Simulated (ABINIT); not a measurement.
# MgO (P6_3/mmc): G0W0 with ABINIT, start to end, part 3 of 3

Wanted: ground state, empty states, screening and self-energy for MgO (P6_3/mmc).

ABINIT 10.8.3; PBEsol and many-body steps on it, plane waves. Known limits of the many-body steps: not at the basis limit; coarse k mesh.

So far. Step 4 (Empty states on the mesh, 3×3×4 mesh, 175 bands): On this mesh the gap is 3.345 eV. Step 5 (Screening, 3×3×4 mesh, 167 bands, screening to 179.6 eV): Local fields lower ε∞ by 7 %. On a Γ-centred mesh this coarse the value itself is usually too large, while a short band sum pulls it down.

### Step 6. Self-energy, 3×3×4 mesh, 167 bands, screening to 179.6 eV

The self-energy is evaluated for the states that the input lists, and the levels follow from it, in one-shot runs by the linearised quasiparticle equation.

This step: G0W0 on PBEsol, plane waves, norm-conserving pseudopotentials.

Input file run.abi:

```
acell 3*1.0 Angstrom
rprim 
  3.486377862706 0.000000000024 0.000000000000
  -1.743188931373 3.019291796283 0.000000000000
  0.000000000000 0.000000000000 4.178041220000
ntypat 2
znucl 12 8
natom 4
typat 1 1 2 2
xred 
  0.666666666667 0.333333333333 0.750000000000
  0.333333333333 0.666666666667 0.250000000000
  0.666666666667 0.333333333333 0.250000000000
  0.333333333333 0.666666666667 0.750000000000
pp_dirpath "pseudos"
pseudos "Mg.upf, O.upf"
ecut 38
ngkpt 3 3 4
nshiftk 1
shiftk 0 0 0
kptopt 1
chksymbreak 0
istwfk *1
occopt 1
irdwfk 1
optdriver 4
nband 167
gwcalctyp 0
ecutsigx 38
symsigma 1
nkptgw 9
kptgw 
  0.0000000000 0.0000000000 0.0000000000
  0.3333333333 0.0000000000 0.0000000000
  0.3333333333 0.3333333333 0.0000000000
  0.0000000000 0.0000000000 0.2500000000
  0.3333333333 0.0000000000 0.2500000000
  0.3333333333 0.3333333333 0.2500000000
  0.0000000000 0.0000000000 0.5000000000
  0.3333333333 0.0000000000 0.5000000000
  0.3333333333 0.3333333333 0.5000000000
bdgw 
  11 32
  11 32
  11 32
  11 32
  11 32
  11 32
  11 32
  11 32
  11 32
ecuteps 6.6
irdscr 1
ppmodel 1
indata_prefix "in"
outdata_prefix "out"
tmpdata_prefix "tmp"
```

Run with:

```
> OMP_NUM_THREADS=1 mpirun -n 8 abinit run.abi > log
```

Numbers of over 12 decimals in the logs are rounded to 6 here.

Output:

```text
.Version 10.8.3 of ABINIT. v10.8.2 released Aug 2026.

 Symmetries : space group P6_3/m m c (#194); Bravais hP (primitive hexag.)
[... echo of the input left out ...]
== DATASET  1 ==================================================================
-   mpi_nproc: 8, omp_nthreads: 1 (-1 if OMP is not activated)

--- !DatasetInfo
iteration_state: {dtset: 1, }
dimensions: {natom: 4, nkpt: 9, mband: 167, nsppol: 1, nspinor: 1, nspden: 1, mpw: 3333, }
cutoff_energies: {ecut:  38.0, pawecutdg:  -1.0, }
electrons: {nelect:   3.20000000E+01, charge:   0.00000000E+00, occopt:   1.00000000E+00, tsmear:   1.00000000E-02, }

 SIGMA: Calculation of the GW corrections

 Based on a program developped by R.W. Godby, V. Olevano, G. Onida, and L. Reining.
 Incorporated in ABINIT by V. Olevano, G.-M. Rignanese, and M. Torrent.
.Using double precision arithmetic ; gwpc =  8

[... cell and pseudopotentials left out ...]
--------------------------------------------------------------------------------

 ==== K-mesh for the wavefunctions ====
 Number of points in the irreducible wedge :     9
[... list of points left out ...]
 Together with 24 symmetry operations and time-reversal symmetry
 yields    36 points in the full Brillouin Zone.

 ==== Q-mesh for screening function ====
 Number of points in the irreducible wedge :     9
[... list of points left out ...]
 Together with 24 symmetry operations and time-reversal symmetry
 yields    36 points in the full Brillouin Zone.

 vcoul_init : cutoff-mode = AUXILIARY_FUNCTION
 q-points for optical limit:   1
     1)      0.000010    0.000020    0.000030
 setmesh: FFT mesh size selected  =    36x   36x   48
          total number of points  =        62208

 Number of electrons calculated from density =   32.0000; Expected =   32.0000
 average of density, n =  0.107820
 r_s =    1.3034
 omega_plasma =   31.6742 [eV]

 === KS Band Gaps ===
  >>>> For spin  1
   Minimum direct gap =   3.3447 [eV], located at k-point      :   0.0000  0.0000  0.0000
   Fundamental gap    =   3.3447 [eV], Top of valence bands at :   0.0000  0.0000  0.0000
                                       Bottom of conduction at :   0.0000  0.0000  0.0000
 SIGMA fundamental parameters:
 PLASMON POLE MODEL  1
 number of plane-waves for SigmaX                 3327
 number of plane-waves for SigmaC and W            225
 number of plane-waves for wavefunctions          3327
 number of bands                                   167
 number of independent spin polarizations            1
 number of spinorial components                      1
 number of k-points in IBZ                           9
 number of q-points in IBZ                           9
 number of symmetry operations                      24
 number of k-points in BZ                           36
 number of q-points in BZ                           36
 number of frequencies for dSigma/dE                 9
 frequency step for dSigma/dE [eV]                0.25
 number of omega for Sigma on real axis              0
 max omega for Sigma on real axis  [eV]           0.00
 zcut for avoiding poles [eV]                     0.10

 EPSILON^-1 parameters (SCR file):
 dimension of the eps^-1 matrix on file            225
 dimension of the eps^-1 matrix used               225
 number of plane-waves for wavefunctions          3327
 number of bands                                   167
 number of q-points in IBZ                           9
 number of frequencies                               2
 number of real frequencies                          1
 number of imag frequencies                          1

 matrix elements of self-energy operator (all in [eV])

 Perturbative Calculation

--- !SelfEnergy_ee
iteration_state: {dtset: 1, }
kpoint     : [   0.000,    0.000,    0.000, ]
spin       : 1
KS_gap     :    3.345
QP_gap     :    5.479
Delta_QP_KS:    2.134
data: !SigmaeeData |
     Band     E0 <VxcDFT>   SigX SigC(E0)      Z dSigC/dE  Sig(E)    E-E0       E
       11  -0.464 -16.428 -22.631   4.068   0.795  -0.258 -18.125  -1.697  -2.161
       12   1.456 -18.337 -24.186   4.011   0.797  -0.255 -19.802  -1.465  -0.009
       13   1.456 -18.337 -24.186   4.011   0.797  -0.255 -19.802  -1.465  -0.009
       14   2.392 -18.900 -24.456   3.868   0.800  -0.250 -20.251  -1.351   1.041
       15   2.392 -18.900 -24.456   3.868   0.800  -0.250 -20.251  -1.351   1.041
       16   3.190 -19.929 -25.206   3.797   0.802  -0.247 -21.116  -1.187   2.003
       17   6.535 -11.008  -6.777  -3.128   0.859  -0.164 -10.061   0.947   7.482
       18  12.603 -10.330  -4.929  -3.964   0.865  -0.155  -9.086   1.244  13.847
       19  15.295 -13.291  -6.961  -4.250   0.826  -0.211 -11.573   1.718  17.013
       20  15.642 -10.222  -4.286  -4.190   0.857  -0.166  -8.725   1.497  17.139
[...]
--- !SelfEnergy_ee
iteration_state: {dtset: 1, }
kpoint     : [   0.333,    0.000,    0.000, ]
spin       : 1
KS_gap     :    6.682
QP_gap     :    9.265
Delta_QP_KS:    2.583
data: !SigmaeeData |
     Band     E0 <VxcDFT>   SigX SigC(E0)      Z dSigC/dE  Sig(E)    E-E0       E
[...]
--- !SelfEnergy_ee
iteration_state: {dtset: 1, }
kpoint     : [   0.333,    0.333,    0.000, ]
spin       : 1
KS_gap     :    8.057
QP_gap     :   10.760
Delta_QP_KS:    2.702
data: !SigmaeeData |
     Band     E0 <VxcDFT>   SigX SigC(E0)      Z dSigC/dE  Sig(E)    E-E0       E
[...]
--- !SelfEnergy_ee
iteration_state: {dtset: 1, }
kpoint     : [   0.000,    0.000,    0.250, ]
spin       : 1
KS_gap     :    5.375
QP_gap     :    7.784
Delta_QP_KS:    2.409
data: !SigmaeeData |
     Band     E0 <VxcDFT>   SigX SigC(E0)      Z dSigC/dE  Sig(E)    E-E0       E
[...]
--- !SelfEnergy_ee
iteration_state: {dtset: 1, }
kpoint     : [   0.333,    0.000,    0.250, ]
spin       : 1
KS_gap     :    6.775
QP_gap     :    9.328
Delta_QP_KS:    2.553
data: !SigmaeeData |
     Band     E0 <VxcDFT>   SigX SigC(E0)      Z dSigC/dE  Sig(E)    E-E0       E
[...]
--- !SelfEnergy_ee
iteration_state: {dtset: 1, }
kpoint     : [   0.333,    0.333,    0.250, ]
spin       : 1
KS_gap     :    8.260
QP_gap     :   10.946
Delta_QP_KS:    2.686
data: !SigmaeeData |
     Band     E0 <VxcDFT>   SigX SigC(E0)      Z dSigC/dE  Sig(E)    E-E0       E
[...]
--- !SelfEnergy_ee
iteration_state: {dtset: 1, }
kpoint     : [   0.000,    0.000,    0.500, ]
spin       : 1
KS_gap     :    7.660
QP_gap     :   10.293
Delta_QP_KS:    2.633
data: !SigmaeeData |
     Band     E0 <VxcDFT>   SigX SigC(E0)      Z dSigC/dE  Sig(E)    E-E0       E
[...]
--- !SelfEnergy_ee
iteration_state: {dtset: 1, }
kpoint     : [   0.333,    0.000,    0.500, ]
spin       : 1
KS_gap     :    7.897
QP_gap     :   10.496
Delta_QP_KS:    2.600
data: !SigmaeeData |
     Band     E0 <VxcDFT>   SigX SigC(E0)      Z dSigC/dE  Sig(E)    E-E0       E
[...]
--- !SelfEnergy_ee
iteration_state: {dtset: 1, }
kpoint     : [   0.333,    0.333,    0.500, ]
spin       : 1
KS_gap     :    8.400
QP_gap     :   11.005
Delta_QP_KS:    2.605
data: !SigmaeeData |
     Band     E0 <VxcDFT>   SigX SigC(E0)      Z dSigC/dE  Sig(E)    E-E0       E
[...]
28  24.721 -10.030  -3.308  -4.985   0.820  -0.219  -8.606   1.424  26.145
       29  26.630 -11.634  -4.157  -5.432   0.813  -0.230  -9.972   1.662  28.292
       30  26.630 -11.634  -4.157  -5.432   0.813  -0.230  -9.972   1.662  28.292
       31  29.347 -11.347  -3.962  -5.433   0.824  -0.213  -9.737   1.610  30.956
       32  29.347 -11.347  -3.962  -5.433   0.824  -0.213  -9.737   1.610  30.956

 New Fermi energy :        1.742942E-01 Ha ,    4.742788E+00 eV

 === QP Band Gaps ===
  >>>> For spin  1
   Minimum direct gap =   5.4787 [eV], located at k-point      :   0.0000  0.0000  0.0000
   Fundamental gap    =   5.4787 [eV], Top of valence bands at :   0.0000  0.0000  0.0000
                                       Bottom of conduction at :   0.0000  0.0000  0.0000

== END DATASET(S) ==============================================================
================================================================================

 -outvars: echo values of variables after computation  --------
           etotal      0.0000000000E+00
            nband         167
             nkpt           9
          spgroup         194
 [... the other variables as echoed above ...]

 Calculation completed.
```

Elapsed: 2.3 min, on 8 MPI ranks of Arm Neoverse V2, shared host; peak memory 2.4 GiB; 18 min of CPU time.

Numbers from this step:

```yaml
g0w0_gap_on_the_mesh: 5.479 eV
starting_gap_on_the_mesh: 3.345 eV
k_of_the_valence_top: 0, 0, 0
k_of_the_conduction_bottom: 0, 0, 0
z_at_the_valence_top: 0.802
z_at_the_conduction_bottom: 0.859
least_direct_g0w0_gap_on_the_computed_points: 5.479 eV
```

The gap on the mesh goes from 3.34 eV to 5.48 eV, a correction of +2.13 eV.

Limits: finite bands, cutoff and mesh; coarse k mesh. v1 is the top filled band, c1 the lowest empty one. Levels before and after the correction, in eV, zero at the valence-band top of each column:

```csv
,conduction bottom,valence top
Kohn-Sham,3.34,0.00
G0W0,5.48,0.00
```

```csv
,level,energy (eV)
Kohn-Sham,Γ v4,-1.734
Kohn-Sham,Γ v3-v2,-0.799
Kohn-Sham,Γ v1,0.000
Kohn-Sham,Γ c1,3.345
Kohn-Sham,Γ c2,9.413
Kohn-Sham,Γ c3,12.105
Kohn-Sham,Γ c4,12.452
G0W0,Γ v4,-2.012
G0W0,Γ v3-v2,-0.962
G0W0,Γ v1,0.000
G0W0,Γ c1,5.479
G0W0,Γ c2,11.844
G0W0,Γ c3,15.010
G0W0,Γ c4,15.136
```

### Step 7. Where the time went

Times are wall times on 8 MPI ranks of Arm Neoverse V2, shared host, good to a factor of about two.

```csv
step,time,share,memory (GiB)
ground state,11 s,5 %,0.59
bands along the symmetry lines,11 s,5 %,0.59
empty states on the mesh,51 s,23 %,5.2
screening,19 s,8 %,1.5
self-energy,2.3 min,60 %,2.4
```

### Step 8. Summary of results

```yaml
pbesol_gap: 3.34 eV, direct
g0w0_gap_on_the_mesh: 5.48 eV
gw_settings: 3×3×4 mesh, 167 bands, screening to 179.6 eV, Godby-Needs plasmon pole
known_limits: not at the basis limit; coarse k mesh
```

What this shows: G0W0 moves the gap on the mesh from 3.34 eV to 5.48 eV (+2.13 eV), with Z of 0.80 and 0.86 at the edges. Local fields lower the RPA ε∞ on this mesh from 3.23 to 2.99; a Γ-centred mesh this coarse tends to raise both, most where the direct gap is narrow, while a short band sum lowers them. The dearest step here is «self-energy». Bands and cutoff are finite, so the gap is not at the basis limit. The miss can reach some tenths of an eV and take either sign; the mesh is an error of its own. The 3×3×4 mesh is coarse for this cell, which bears on the long-range parts of exchange and screening.

[Paths, hosts, dates, memory and timing lines, banners, echoed tables and standing remarks are left out of the program output.]

[Logs are printed without paths, hosts, clocks, repeated set-up lines and the standing remarks that a program may print on its own settings, such as how far it seeks lower states.]

[Runs of the session that timed out or met a known fault of the program may be left out.]

[Hosts, paths, dates, database ids (printed as entryN), source tags and the programs' standing remarks are cut or masked in the printed files.]

[G0W0 gaps are taken among the corrected bands and points alone; a level outside them can change the order at an edge.]

[Where the unnamed code stands beside ABINIT at settings called matched, ABINIT's density can come from a denser mesh and the files from another edition; pairs whose starting gaps differed by over 0.03 eV were left out, so agreement reads better than it is.]
